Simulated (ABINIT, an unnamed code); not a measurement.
**How the form of the self-energy moves the gap of Rb2SiF6 (Fm-3m)**

How much does the gap of Rb2SiF6 (Fm-3m) depend on the approximation to the self-energy?

Calculated with ABINIT 10.8.3; LDA and many-body steps on it, plane waves.

## (1) The starting structure

Symmetry: Fm-3m, No. 225, cubic system. The conventional cell has a = 8.353 Å, b = 8.353 Å, c = 8.353 Å, α = 90.00°, β = 90.00°, γ = 90.00°. Rb has 12 F at 2.98 Å nearest. Si has 6 F at 1.70 Å nearest. F has 1 Si at 1.70 Å and 4 Rb at 2.98 Å nearest. Farther neighbours and most contacts between anions are not listed.

The cell and positions are those that the Materials Project relaxed with its own functionals (PBE, PBE+U or r2SCAN), kept fixed.

## (2) Empty states on the mesh, 2×2×2 mesh, 294 bands

This step: ABINIT 10.8.3; DFT, LDA, plane waves, norm-conserving pseudopotentials.

The sums over transitions need many empty states on a uniform mesh; this step solves for them.

File run.abi:

```
acell 3*1.0 Angstrom
rprim 
  -0.000000000000 4.176641685600 4.176641685600
  4.176641685600 -0.000000000000 4.176641685600
  4.176641685600 4.176641685600 -0.000000000000
ntypat 3
znucl 37 14 9
natom 9
typat 1 1 2 3 3 3 3 3 3
xred 
  0.750000000000 0.750000000000 0.750000000000
  0.250000000000 0.250000000000 0.250000000000
  0.000000000000 0.000000000000 0.000000000000
  0.796226170000 0.203773830000 0.796226170000
  0.203773830000 0.203773830000 0.796226170000
  0.796226170000 0.796226170000 0.203773830000
  0.203773830000 0.796226170000 0.203773830000
  0.203773830000 0.796226170000 0.796226170000
  0.796226170000 0.203773830000 0.203773830000
pp_dirpath "pseudos"
pseudos "Rb.upf, Si.upf, F.upf"
ecut 36
ngkpt 2 2 2
nshiftk 1
shiftk 0 0 0
kptopt 1
chksymbreak 0
iscf -2
irdden 1
istwfk *1
nband 294
nbdbuf 26
tolwfr 1e-09
nstep 60
prtvol 0
indata_prefix "in"
outdata_prefix "out"
tmpdata_prefix "tmp"
```

Started as:

```
$ OMP_NUM_THREADS=1 mpirun -n 3 abinit run.abi > log
```

Numbers of over 12 decimals in the logs are rounded to 6 here.

Log:

```text
.Version 10.8.3 of ABINIT. v10.8.2 released Aug 2026.

 Symmetries : space group Fm -3 m (#225); Bravais cF (face-center cubic)
[... echo of the input left out ...]
== DATASET  1 ==================================================================
-   mpi_nproc: 3, omp_nthreads: 1 (-1 if OMP is not activated)

--- !DatasetInfo
iteration_state: {dtset: 1, }
dimensions: {natom: 9, nkpt: 3, mband: 294, nsppol: 1, nspinor: 1, nspden: 1, mpw: 10190, }
cutoff_energies: {ecut:  36.0, pawecutdg:  -1.0, }
[...]
2.85269    2.85269    2.85269    2.88365    2.88365    2.88365    2.88937    2.89073
   2.89073    2.89074    2.89771    2.89771    2.89772    2.94472    2.96593    2.96634
   2.96761    2.97136    2.97196    2.98054    2.98557    2.98874
 prteigrs : prtvol=0 or 1, do not print more k-points.

== END DATASET(S) ==============================================================
================================================================================

 -outvars: echo values of variables after computation  --------
            nband         294
             nkpt           3
          spgroup         225
 [... the other variables as echoed above ...]

 Calculation completed.
```

Elapsed: 5.1 min, on 3 MPI ranks of Intel Xeon Platinum 8259CL at 2.50GHz (Skylake/Cascade Lake), shared host; peak memory 0.47 GiB.

This step gave:

| Quantity | Value |
| --- | --- |
| gap | 7.149 eV |
| k of the valence top | 0, 0, 0 |
| k of the conduction bottom | 0, 0, 0 |
| least direct gap | 7.149 eV |
| k points computed | 3 |
| lowest point of the top converged band, above the valence top | 77.9976 eV |

On this mesh the gap is 7.149 eV.

The density comes from a self-consistent run that is not shown.

## (3) Screening, 2×2×2 mesh, 128 bands, screening to 114.3 eV

The RPA dielectric matrix is built and inverted for each q.

This step: RPA screening on LDA, plane waves, norm-conserving pseudopotentials.

Edit run.abi of step 2 so:

```diff
@@ -27,10 +27,11 @@
 chksymbreak 0
-iscf -2
-irdden 1
 istwfk *1
-nband 294
-nbdbuf 26
-tolwfr 1e-09
-nstep 60
-prtvol 0
+occopt 1
+irdwfk 1
+optdriver 3
+nband 128
+ecuteps 4.2
+inclvkb 2
+awtr 1
+symchi 1
 indata_prefix "in"
```

Started as:

```
$ OMP_NUM_THREADS=1 mpirun -n 4 abinit run.abi > log
```

Log:

```text
.Version 10.8.3 of ABINIT. v10.8.2 released Aug 2026.

 Symmetries : space group Fm -3 m (#225); Bravais cF (face-center cubic)
[... echo of the input left out ...]
== DATASET  1 ==================================================================
-   mpi_nproc: 4, omp_nthreads: 1 (-1 if OMP is not activated)

--- !DatasetInfo
iteration_state: {dtset: 1, }
dimensions: {natom: 9, nkpt: 3, mband: 128, nsppol: 1, nspinor: 1, nspden: 1, mpw: 10190, }
cutoff_energies: {ecut:  36.0, pawecutdg:  -1.0, }
electrons: {nelect:   6.40000000E+01, charge:   0.00000000E+00, occopt:   1.00000000E+00, tsmear:   1.00000000E-02, }

 SCREENING: Calculation of the susceptibility and dielectric matrices

 Based on a program developped by R.W. Godby, V. Olevano, G. Onida, and L. Reining.
 Incorporated in ABINIT by V. Olevano, G.-M. Rignanese, and M. Torrent.
.Using double precision arithmetic ; gwpc =  8

[... cell and pseudopotentials left out ...]
--------------------------------------------------------------------------------

 ==== K-mesh for the wavefunctions ====
 Number of points in the irreducible wedge :     3
[... list of points left out ...]
 Together with 48 symmetry operations and time-reversal symmetry
 yields     8 points in the full Brillouin Zone.

 ==== Q-mesh for the screening function ====
 Number of points in the irreducible wedge :     3
[... list of points left out ...]
 Together with 48 symmetry operations and time-reversal symmetry
 yields     8 points in the full Brillouin Zone.

 setmesh: FFT mesh size selected  =    45x   45x   45
          total number of points  =        91125

 vcoul_init : cutoff-mode = AUXILIARY_FUNCTION
 q-points for optical limit:   1
     1)      0.000010    0.000020    0.000030

- screening: taking advantage of time-reversal symmetry
- Maximum band index for partially occupied states nbvw = 32
- Remaining bands to be divided among processors   nbcw = 96
- Number of bands treated by each node ~24

 Number of electrons calculated from density =   64.0000; Expected =   64.0000
 average of density, n =  0.065084
 r_s =    1.5422
 omega_plasma =   24.6089 [eV]

 calculating chi0 at frequencies [eV] :
  1    0.000000E+00    0.000000E+00
  2    0.000000E+00    2.460886E+01

--------------------------------------------------------------------------------
  q-point number  1        q = ( 0.000000, 0.000000, 0.000000) [r.l.u.]
--------------------------------------------------------------------------------
[... chi0 elements left out ...]
 For q-point:  0.000010 0.000020 0.000030
  dielectric constant =   1.9140
  dielectric constant without local fields =   2.1128

  Average fulfillment of the sum rule on Im[epsilon] for q-point    1 :     42.46  [%]
[... wings left out ...]
  q-point number  2        q = ( 0.500000, 0.000000, 0.000000) [r.l.u.]
--------------------------------------------------------------------------------
[... chi0 elements left out ...]
  Average fulfillment of the sum rule on Im[epsilon] for q-point    2 :     48.28  [%]

 [... 1 further q-points ...]
```

The job ended after 53 s (4 MPI ranks; peak memory 1.9 GiB; 3.5 min of CPU time).

This step gave:

```
ε∞ with local fields, on this mesh, along the program's q direction : 1.914
the same without local fields                                       : 2.113
plasma frequency                                                    : 24.61 eV
plane waves in the screening matrix                                 : 411
```

Local fields lower ε∞ by 9 %. On a Γ-centred mesh this coarse the value itself is usually too large, while a short band sum pulls it down.

## (4) G0W0, Godby-Needs plasmon pole

The self-energy is evaluated for the states that the input lists, and the levels follow from it, in one-shot runs by the linearised quasiparticle equation.

This step: G0W0 on LDA, plane waves, norm-conserving pseudopotentials.

Edit run.abi of step 3 so:

```diff
@@ -30,8 +30,15 @@
 irdwfk 1
-optdriver 3
+optdriver 4
 nband 128
+gwcalctyp 0
+ecutsigx 36
+symsigma 1
+nkptgw 1
+kptgw 
+  0.0000000000 0.0000000000 0.0000000000
+bdgw 
+  30 35
 ecuteps 4.2
-inclvkb 2
-awtr 1
-symchi 1
+irdscr 1
+ppmodel 1
 indata_prefix "in"
```

Log:

```text
.Version 10.8.3 of ABINIT. v10.8.2 released Aug 2026.

 Symmetries : space group Fm -3 m (#225); Bravais cF (face-center cubic)
[... echo of the input left out ...]
== DATASET  1 ==================================================================
-   mpi_nproc: 4, omp_nthreads: 1 (-1 if OMP is not activated)

--- !DatasetInfo
iteration_state: {dtset: 1, }
dimensions: {natom: 9, nkpt: 3, mband: 128, nsppol: 1, nspinor: 1, nspden: 1, mpw: 10190, }
cutoff_energies: {ecut:  36.0, pawecutdg:  -1.0, }
electrons: {nelect:   6.40000000E+01, charge:   0.00000000E+00, occopt:   1.00000000E+00, tsmear:   1.00000000E-02, }

 SIGMA: Calculation of the GW corrections

 Based on a program developped by R.W. Godby, V. Olevano, G. Onida, and L. Reining.
 Incorporated in ABINIT by V. Olevano, G.-M. Rignanese, and M. Torrent.
.Using double precision arithmetic ; gwpc =  8

[... cell and pseudopotentials left out ...]
--------------------------------------------------------------------------------

 ==== K-mesh for the wavefunctions ====
 Number of points in the irreducible wedge :     3
[... list of points left out ...]
 Together with 48 symmetry operations and time-reversal symmetry
 yields     8 points in the full Brillouin Zone.

 ==== Q-mesh for screening function ====
 Number of points in the irreducible wedge :     3
[... list of points left out ...]
 Together with 48 symmetry operations and time-reversal symmetry
 yields     8 points in the full Brillouin Zone.

 vcoul_init : cutoff-mode = AUXILIARY_FUNCTION
 q-points for optical limit:   1
     1)      0.000010    0.000020    0.000030
 setmesh: FFT mesh size selected  =    64x   64x   64
          total number of points  =       262144

 Number of electrons calculated from density =   64.0000; Expected =   64.0000
 average of density, n =  0.065084
 r_s =    1.5422
 omega_plasma =   24.6089 [eV]

 === KS Band Gaps ===
  >>>> For spin  1
   Minimum direct gap =   7.1488 [eV], located at k-point      :   0.0000  0.0000  0.0000
   Fundamental gap    =   7.1488 [eV], Top of valence bands at :   0.0000  0.0000  0.0000
                                       Bottom of conduction at :   0.0000  0.0000  0.0000
 SIGMA fundamental parameters:
 PLASMON POLE MODEL  1
 number of plane-waves for SigmaX                10081
 number of plane-waves for SigmaC and W            411
 number of plane-waves for wavefunctions         10081
 number of bands                                   128
 number of independent spin polarizations            1
 number of spinorial components                      1
 number of k-points in IBZ                           3
 number of q-points in IBZ                           3
 number of symmetry operations                      48
 number of k-points in BZ                            8
 number of q-points in BZ                            8
 number of frequencies for dSigma/dE                 9
 frequency step for dSigma/dE [eV]                0.25
 number of omega for Sigma on real axis              0
 max omega for Sigma on real axis  [eV]           0.00
 zcut for avoiding poles [eV]                     0.10

 EPSILON^-1 parameters (SCR file):
 dimension of the eps^-1 matrix on file            411
 dimension of the eps^-1 matrix used               411
 number of plane-waves for wavefunctions         10081
 number of bands                                   128
 number of q-points in IBZ                           3
 number of frequencies                               2
 number of real frequencies                          1
 number of imag frequencies                          1

 matrix elements of self-energy operator (all in [eV])

 Perturbative Calculation

--- !SelfEnergy_ee
iteration_state: {dtset: 1, }
kpoint     : [   0.000,    0.000,    0.000, ]
spin       : 1
KS_gap     :    7.149
QP_gap     :   11.411
Delta_QP_KS:    4.262
data: !SigmaeeData |
     Band     E0 <VxcDFT>   SigX SigC(E0)      Z dSigC/dE  Sig(E)    E-E0       E
       30  -2.253 -22.863 -30.402   4.997   0.829  -0.207 -24.969  -2.106  -4.359
       31  -2.253 -22.863 -30.402   4.997   0.829  -0.207 -24.969  -2.106  -4.359
       32  -2.253 -22.863 -30.402   4.997   0.829  -0.207 -24.969  -2.106  -4.359
       33   4.896  -9.567  -4.782  -2.405   0.906  -0.104  -7.410   2.156   7.052
       34   7.486  -9.033  -3.872  -2.337   0.908  -0.101  -6.469   2.564  10.050
       35   7.486  -9.033  -3.872  -2.337   0.908  -0.101  -6.469   2.564  10.050

== END DATASET(S) ==============================================================
================================================================================

 -outvars: echo values of variables after computation  --------
           etotal      0.0000000000E+00
            nband         128
             nkpt           3
          spgroup         225
 [... the other variables as echoed above ...]

 Calculation completed.
```

It took 13 s on 4 MPI ranks; peak memory 1.5 GiB; 51 s of CPU time.

Numbers from this step:

```yaml
g0w0_gap_on_the_points_computed: 11.41 eV
starting_gap_on_the_mesh: 7.149 eV
k_of_the_valence_top: 0, 0, 0
k_of_the_conduction_bottom: 0, 0, 0
z_at_the_valence_top: 0.829
z_at_the_conduction_bottom: 0.906
least_direct_g0w0_gap_on_the_computed_points: 11.41 eV
```

The gap on the mesh goes from 7.15 eV to 11.41 eV, a correction of +4.26 eV.

## (5) G0W0, von der Linden-Horsch plasmon pole

Edit run.abi of step 4 so:

```diff
@@ -42,3 +42,3 @@
 irdscr 1
-ppmodel 1
+ppmodel 3
 indata_prefix "in"
```

Log:

```text
.Version 10.8.3 of ABINIT. v10.8.2 released Aug 2026.

 Symmetries : space group Fm -3 m (#225); Bravais cF (face-center cubic)
[... echo of the input left out ...]
== DATASET  1 ==================================================================
-   mpi_nproc: 4, omp_nthreads: 1 (-1 if OMP is not activated)

--- !DatasetInfo
iteration_state: {dtset: 1, }
dimensions: {natom: 9, nkpt: 3, mband: 128, nsppol: 1, nspinor: 1, nspden: 1, mpw: 10190, }
cutoff_energies: {ecut:  36.0, pawecutdg:  -1.0, }
electrons: {nelect:   6.40000000E+01, charge:   0.00000000E+00, occopt:   1.00000000E+00, tsmear:   1.00000000E-02, }

 SIGMA: Calculation of the GW corrections

 Based on a program developped by R.W. Godby, V. Olevano, G. Onida, and L. Reining.
 Incorporated in ABINIT by V. Olevano, G.-M. Rignanese, and M. Torrent.
.Using double precision arithmetic ; gwpc =  8

[... cell and pseudopotentials left out ...]
--------------------------------------------------------------------------------

 ==== K-mesh for the wavefunctions ====
 Number of points in the irreducible wedge :     3
[... list of points left out ...]
 Together with 48 symmetry operations and time-reversal symmetry
 yields     8 points in the full Brillouin Zone.

 ==== Q-mesh for screening function ====
 Number of points in the irreducible wedge :     3
[... list of points left out ...]
 Together with 48 symmetry operations and time-reversal symmetry
 yields     8 points in the full Brillouin Zone.

 vcoul_init : cutoff-mode = AUXILIARY_FUNCTION
 q-points for optical limit:   1
     1)      0.000010    0.000020    0.000030
 setmesh: FFT mesh size selected  =    64x   64x   64
          total number of points  =       262144

 Number of electrons calculated from density =   64.0000; Expected =   64.0000
[...]
number of k-points in BZ                            8
 number of q-points in BZ                            8
 number of frequencies for dSigma/dE                 9
 frequency step for dSigma/dE [eV]                0.25
 number of omega for Sigma on real axis              0
 max omega for Sigma on real axis  [eV]           0.00
 zcut for avoiding poles [eV]                     0.10

 EPSILON^-1 parameters (SCR file):
 dimension of the eps^-1 matrix on file            411
 dimension of the eps^-1 matrix used               411
 number of plane-waves for wavefunctions         10081
 number of bands                                   128
 number of q-points in IBZ                           3
 number of frequencies                               2
 number of real frequencies                          1
 number of imag frequencies                          1

 matrix elements of self-energy operator (all in [eV])

 Perturbative Calculation

--- !SelfEnergy_ee
iteration_state: {dtset: 1, }
kpoint     : [   0.000,    0.000,    0.000, ]
spin       : 1
KS_gap     :    7.149
QP_gap     :   11.565
Delta_QP_KS:    4.416
data: !SigmaeeData |
     Band     E0 <VxcDFT>   SigX SigC(E0)      Z dSigC/dE  Sig(E)    E-E0       E
       30  -2.253 -22.863 -30.402   4.976   0.900  -0.111 -25.171  -2.308  -4.560
       31  -2.253 -22.863 -30.402   4.976   0.900  -0.111 -25.171  -2.308  -4.560
       32  -2.253 -22.863 -30.402   4.976   0.900  -0.111 -25.171  -2.308  -4.560
       33   4.896  -9.567  -4.782  -2.551   0.944  -0.059  -7.458   2.109   7.005
       34   7.486  -9.033  -3.872  -2.484   0.946  -0.058  -6.502   2.531  10.017
       35   7.486  -9.033  -3.872  -2.484   0.946  -0.058  -6.502   2.531  10.017

== END DATASET(S) ==============================================================
================================================================================

 -outvars: echo values of variables after computation  --------
           etotal      0.0000000000E+00
            nband         128
             nkpt           3
          spgroup         225
 [... the other variables as echoed above ...]

 Calculation completed.
```

The job ended after 14 s (4 MPI ranks; peak memory 1.3 GiB; 53 s of CPU time).

Numbers from this step:

```yaml
g0w0_gap_on_the_points_computed: 11.56 eV
starting_gap_on_the_mesh: 7.149 eV
k_of_the_valence_top: 0, 0, 0
k_of_the_conduction_bottom: 0, 0, 0
z_at_the_valence_top: 0.9
z_at_the_conduction_bottom: 0.944
least_direct_g0w0_gap_on_the_computed_points: 11.56 eV
```

Against G0W0 in ABINIT (2×2×2 mesh, 128 bands, screening to 114.3 eV, Godby-Needs plasmon pole), the gap moves by +0.154 eV.

## (6) G0W0, Hybertsen-Louie plasmon pole

Edit run.abi of step 5 so:

```diff
@@ -42,3 +42,3 @@
 irdscr 1
-ppmodel 3
+ppmodel 2
 indata_prefix "in"
```

Log:

```text
.Version 10.8.3 of ABINIT. v10.8.2 released Aug 2026.

 Symmetries : space group Fm -3 m (#225); Bravais cF (face-center cubic)
[... echo of the input left out ...]
== DATASET  1 ==================================================================
-   mpi_nproc: 4, omp_nthreads: 1 (-1 if OMP is not activated)

--- !DatasetInfo
iteration_state: {dtset: 1, }
dimensions: {natom: 9, nkpt: 3, mband: 128, nsppol: 1, nspinor: 1, nspden: 1, mpw: 10190, }
cutoff_energies: {ecut:  36.0, pawecutdg:  -1.0, }
[...]
33   4.896  -9.567  -4.782  -2.599   0.930  -0.076  -7.534   2.032   6.928
       34   7.486  -9.033  -3.872  -2.436   0.933  -0.071  -6.490   2.543  10.029
       35   7.486  -9.033  -3.872  -2.436   0.933  -0.071  -6.490   2.543  10.029

== END DATASET(S) ==============================================================
================================================================================

 -outvars: echo values of variables after computation  --------
           etotal      0.0000000000E+00
            nband         128
             nkpt           3
          spgroup         225
 [... the other variables as echoed above ...]

 Calculation completed.
```

It took 13 s on 4 MPI ranks; peak memory 1.5 GiB.

Numbers from this step:

| Property | Result |
| --- | --- |
| G0W0 gap on the points computed | 12.03 eV |
| starting gap on the mesh | 7.149 eV |
| k of the valence top | 0, 0, 0 |
| k of the conduction bottom | 0, 0, 0 |
| least direct G0W0 gap on the computed points | 12.03 eV |

Against G0W0 in ABINIT (2×2×2 mesh, 128 bands, screening to 114.3 eV, Godby-Needs plasmon pole), the gap moves by +0.614 eV.

(Part 1 of 2 ends here.)

[Paths, hosts, dates, memory and timing lines, banners, echoed tables and standing remarks are left out of the program output.]

[Logs are printed without paths, hosts, clocks, repeated set-up lines and the standing remarks that a program may print on its own settings, such as how far it seeks lower states.]

[Runs of the session that timed out or met a known fault of the program may be left out.]

[Hosts, paths, dates, database ids (printed as entryN), source tags and the programs' standing remarks are cut or masked in the printed files.]

[G0W0 gaps are taken among the corrected bands and points alone; a level outside them can change the order at an edge.]

[Where the unnamed code stands beside ABINIT at settings called matched, ABINIT's density can come from a denser mesh and the files from another edition; pairs whose starting gaps differed by over 0.03 eV were left out, so agreement reads better than it is.]
